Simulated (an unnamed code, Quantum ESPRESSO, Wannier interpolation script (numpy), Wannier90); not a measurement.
# OsRu: Hall conductivities by two programs, part 2 of 2

The same cell of OsRu goes through two programs. Which numbers are robust?

unnamed code, and Quantum ESPRESSO with Wannier90; PBE, plane waves, spinors with spin–orbit coupling; Wannier interpolation.

So far. Step 4 (Sums over the zone): On the meshes from coarse to fine the spin Hall component z:xy at 300 K reads -188, -110 and -142 (hbar/e) S/cm. The last step changes it by about 22 %, so the sum is not converged. Step 5 (Self-consistent run, Quantum ESPRESSO): The run, held to time reversal, converged; its Fermi energy lies at 24.96 eV on this program's zero.

## (8) Wannier90

Level of this step: PBE plane-wave DFT on spinors with spin-orbit coupling, PseudoDojo norm-conserving fully relativistic potentials; Wannier functions (Wannier90).

The subspace is chosen for smoothness across the zone with the frozen states kept; with no localisation steps the functions are the projections of the trial orbitals on that subspace.

The input, w.win:

```
num_wann = 36
num_bands = 74
exclude_bands = 1-16
dis_win_max = 69.71
dis_froz_max = 27.96
dis_num_iter = 40
dis_conv_tol = 1e-7
dis_mix_ratio = 0.8
num_iter = 0
conv_tol = 1e-6
conv_window = 4
num_print_cycles = 50
guiding_centres = true
spinors = true
spn_formatted = true
write_u_matrices = true
begin projections
f=0.333333,0.666667,0.000000:s;p;d
f=0.666667,0.333333,0.500000:s;p;d
end projections
begin unit_cell_cart
ang
 2.72701046 0.00000000 0.00000000
 -1.36350523 2.36166033 0.00000000
 0.00000000 0.00000000 4.30032006
end unit_cell_cart
begin atoms_frac
Ru 0.33333333 0.66666667 0.00000000
Os 0.66666667 0.33333333 0.50000000
end atoms_frac
mp_grid = 6 6 3
begin kpoints
 0.0000000000 0.0000000000 0.0000000000
 0.0000000000 0.0000000000 0.3333333333
 0.0000000000 0.0000000000 0.6666666667
 ... (the rest of the uniform mesh)
end kpoints
```

The run is started by

```bash
> OMP_NUM_THREADS=1 mpirun -n 2 wannier90.x w > wannier90.out
```

The log of the run:

```text
[excerpt: banners, tables of k-points and intermediate centres left out]
                                    SYSTEM
                                    ------
                              Lattice Vectors (Ang)
                    a_1     2.727010   0.000000   0.000000
                    a_2    -1.363505   2.361660   0.000000
                    a_3     0.000000   0.000000   4.300320
                   Unit Cell Volume:      27.69523  (Ang^3)
                        Reciprocal-Space Vectors (Ang^-1)
                    b_1     2.304056   1.330247  -0.000000
[...]
|    Tag                                                Ncalls|
 |-------------------------------------------------------------|
 |kmesh: get                                        :         1|
 |overlap: read                                     :         1|
 |dis: main                                         :         1|
 |wann: main                                        :         1|
 |plot: main                                        :         1|
 *-------------------------------------------------------------*
 All done: wannier90 exiting
```

Wannier90's subspace iteration was stopped at its cap, which is common practice; the check of the interpolation is the first test of the model.

This step gave:

- gauge-invariant spread: 29.42 Å²
- diagonal spread: 0.03421 Å²
- off-diagonal spread: 21.07 Å²
- total spread: 50.52 Å²

Interpolated by postw90 (geninterp) along a path through the zone, the model misses the run's bands near the Fermi energy by 30 meV r.m.s. (214 meV at most).

## (9) Interpolation on dense meshes

The same sums are made on Wannier90's model.

A script takes Wannier90's subspace and gauge as they are, with no iterations of its own, and reads the exact spin matrices. Pairs of states closer than 0.02 eV are damped in the spin and orbital sums (the key broadening serves the optics alone). Meshes are rounded to multiples of the Wannier mesh, and the results are averaged over the point group, which imposes its zeros and equalities. 

The input, berry.in:

```
seed = w
model = wannier90
reduce_mesh = true
fermi_energy = 24.96330
temperature = 300
threads = 2
electrons = 16
meshes = 24 24 12  54 54 27  78 78 39
outer_window = 14.94 69.71
frozen_window = 14.94 27.96
broadening = 0.2
plane = -0.5 -0.0 -0.5  1 0 0  0 0 1
plane_points = 61
node_window = 0.2
node_mesh = 14
```

The run is started by

```bash
> python berry.py berry.in
```

The log of the run:

```text
Wannier interpolation of Berry-phase quantities

 bands 74, functions 36, k-points 108 (6 6 3), neighbours 8
 states in the outer window: 68 to 72; frozen: 20 to 24
 subspace: Omega_I = 29.4229 A^2 [...]; least singular value of the projections 7.48e-02; [...]; share on the trial orbitals 0.9895
 total spread 50.5247 A^2
   n      centre (A)                     spread (A^2)
   1    0.0000    1.5744    0.0000     2.0271
   2    0.0000    1.5744    0.0000     2.0271
   3    0.0000    1.5744    0.0000     2.1287
   4    0.0000    1.5744    0.0000     2.1287
   5    0.0000    1.6153    0.0000     2.1013
   6    0.0000    1.6153    0.0000     2.1013
[...]
sums are averaged over 24 operations of the point group (12 with time reversal)
 Fermi level of the model for 16 electrons at 300 K: 24.8850 eV (-78 meV from the typed one)
 model ready after 7 s

 anomalous Hall conductivity at the Fermi level (S/cm)
   mesh            T = 0: yz          zx          xy    |  T: yz          zx          xy       seconds   points summed
   24   24   12          0.0         0.0         0.0  |         0.0         0.0         0.0       8.9      6912
   54   54   27          0.0         0.0         0.0  |         0.0         0.0         0.0       8.4      6480
   78   78   39          0.0         0.0         0.0  |         0.0         0.0         0.0      20.2     15876
 mesh 24 24 12: spin Hall z:xy x:yz y:zx    -213.3       6.3    -273.5; orbital    5705.9    7102.8    5691.0; Nernst   0.000   0.000   0.000
 mesh 54 54 27: spin Hall z:xy x:yz y:zx    -121.5      -0.1    -162.9; orbital    5505.7    7605.2    5704.0; Nernst   0.000   0.000   0.000
 mesh 78 78 39: spin Hall z:xy x:yz y:zx    -160.7     159.4    -305.6; orbital    5524.1    7055.5    5746.2; Nernst   0.000   0.000   0.000
 largest part removed by the averaging on the shifted mesh 24 24 12 (noise of model and mesh): ahc 30, shc 75, ohc 30

 at the Fermi level, T = 300 K: states below 15.998, density of states 1.441 /eV a cell
[...]
plasma energies xx yy zz (eV):    7.872    7.872    8.845
[...]
spin Hall conductivity ((hbar/e) S/cm); rows current, columns field
   x         0.0        0.0        0.0
             0.0        0.0      159.4
             0.0      305.6        0.0
   y         0.0        0.0     -159.4
             0.0        0.0        0.0
          -305.6        0.0        0.0
   z         0.0     -160.7        0.0
           160.7        0.0        0.0
             0.0        0.0        0.0
 orbital (atom-centred) Hall conductivity ((hbar/e) S/cm); rows current, columns field
   x         0.0        0.0        0.0
             0.0        0.0     7055.5
             0.0    -5746.2        0.0
   y         0.0        0.0    -7055.5
             0.0        0.0        0.0
          5746.2        0.0        0.0
   z         0.0     5524.1        0.0
         -5524.1        0.0        0.0
             0.0        0.0        0.0
[...]
curvature map on 61 x 61 points: largest |Omega| x y z (A^2)       30.8       53.4        0.0

 touching points of neighbouring bands within 0.2 eV: 16 found (5 s; the search isn't exhaustive)
    k (fractional)              lower band  E-EF (eV)  Chern number
   0.2995   0.0833   0.0000       15       0.112 line or unresolved
   0.0833   0.2995   0.0000       15       0.112 line or unresolved
   0.0001   0.0001   0.3794       18       0.041 line or unresolved
   0.0000   0.0000  -0.3396       18      -0.173 line or unresolved
   0.0000   0.3768  -0.3475       15      -0.124 line or unresolved
   0.3768   0.0000  -0.3475       15      -0.124 line or unresolved
   0.4418   0.4418  -0.3454       15       0.110 line or unresolved
  -0.1163  -0.4418   0.3454       15       0.110 line or unresolved
  -0.4418  -0.1163   0.3454       15       0.110 line or unresolved
   0.4418   0.4418   0.3454       15       0.110 line or unresolved
   0.3660  -0.2860   0.0000       15      -0.072 line or unresolved
  -0.2860   0.3660   0.0000       15      -0.072 line or unresolved
  -0.1163  -0.4418  -0.3454       15       0.110 line or unresolved
  -0.4418  -0.1163  -0.3454       15       0.110 line or unresolved
   0.4418   0.1163  -0.3454       15       0.110 line or unresolved
   0.1163   0.4418  -0.3454       15       0.110 line or unresolved

 done after 55 s
```

Elapsed: 56 s, on 2 threads; peak memory 0.49 GiB.

Counting electrons on the dense mesh moves the Fermi energy by -78 meV from the typed one; the mesh and smearing of the self-consistent run and the miss of the model all enter. All sums of the script use the moved value.

The model follows the run's bands within 1.5 eV of the Fermi energy to 30 meV r.m.s. and 214 meV at worst, inside the 50 and 400 meV that were set as limits.

On the meshes from coarse to fine the spin Hall component z:xy at 300 K reads -213, -122 and -161 (hbar/e) S/cm. The last step changes it by about 24 %, so the sum is not converged.

## (10) The two chains compared

Potentials: norm-conserving in the unnamed code, norm-conserving in Quantum ESPRESSO (the same PseudoDojo files). Cutoffs 910 and 966 eV, self-consistent meshes 9×9×5 and 9×9×5, smearing 0.05 and 0.05 eV.

```csv
quantity,unnamed code,Quantum ESPRESSO
spin Hall conductivity ((hbar/e) S/cm),-142,-161
"miss along the path near the Fermi energy, r.m.s. (eV)",0.02309,0.0298
```

The runs together, line x:yz. The spin Hall conductivity, x:yz by shift of the Fermi energy, zero at the neutral filling; values in (hbar/e) S/cm:

```csv
shift of the Fermi energy (eV),unnamed code,Quantum ESPRESSO
-1.50,228,86.6
-1.35,361,358
-1.20,625,580
-1.05,963,823
-0.95,882,849
-0.80,581,641
-0.65,274,238
-0.50,17,58.3
-0.35,-93.4,-55.2
-0.20,-46.2,-15.6
-0.05,141,115
0.00,215,159
0.05,180,99.1
0.20,205,115
0.35,127,19.5
0.50,-61.7,-166
0.65,-317,-387
0.80,-843,-896
0.95,-1506,-1622
1.05,-1857,-1964
1.20,-1870,-1846
1.35,-1442,-1470
1.50,-479,-452
```

## (11) What came out

```
spin Hall conductivity, unnamed          : -142 (hbar/e) S/cm
spin Hall conductivity, Quantum ESPRESSO : -161 (hbar/e) S/cm
```

The spin Hall conductivities, -142 and -161, differ by 12 % of the larger, which lies inside the last mesh step of the sums (39), so no difference between the programs is shown. In doubt for the unnamed code: the spin Hall value (not converged in the mesh; on the coarsest mesh the averaging over the point group removed a part that isn't small against it). In doubt for Quantum ESPRESSO: the spin Hall value (not converged in the mesh). Over the scan the two curves (x:yz) lie furthest apart at a shift of -1.50 eV (228 against 86.6), which is 7.2 % of the larger curve's peak. Both models are summed by one script on like meshes, so this tests the states and the Wannier functions, not the sum. The spin operators differ too: projected for the unnamed code, exact for Quantum ESPRESSO. The orbital Hall values in the logs, 5820 and 5524, use the same shells but different trial orbitals. Only the intrinsic part is computed; wherever there are carriers, scattering adds side-jump and skew parts of either sign. The cell comes from a database of computed structures and need not be a phase that has been made.

[Logs and program files are shortened in this print: banners, set-up blocks, solver, clock and traceback lines can be left out without a mark of their own.]

[Logs are printed without paths, hosts, clocks, repeated set-up lines and the standing remarks that a program may print on its own settings, such as how far it seeks lower states.]

[Hosts, paths, dates, database ids (printed as entryN), source tags and the programs' standing remarks are cut or masked in the printed files.]

[Where a cell is said to come from a database of computed structures, the database is the Materials Project.]

[Lattice constants of own cells that a recipe calls measured were typed without a cited source.]

[This study's Quantum ESPRESSO runs used version 7.5.]
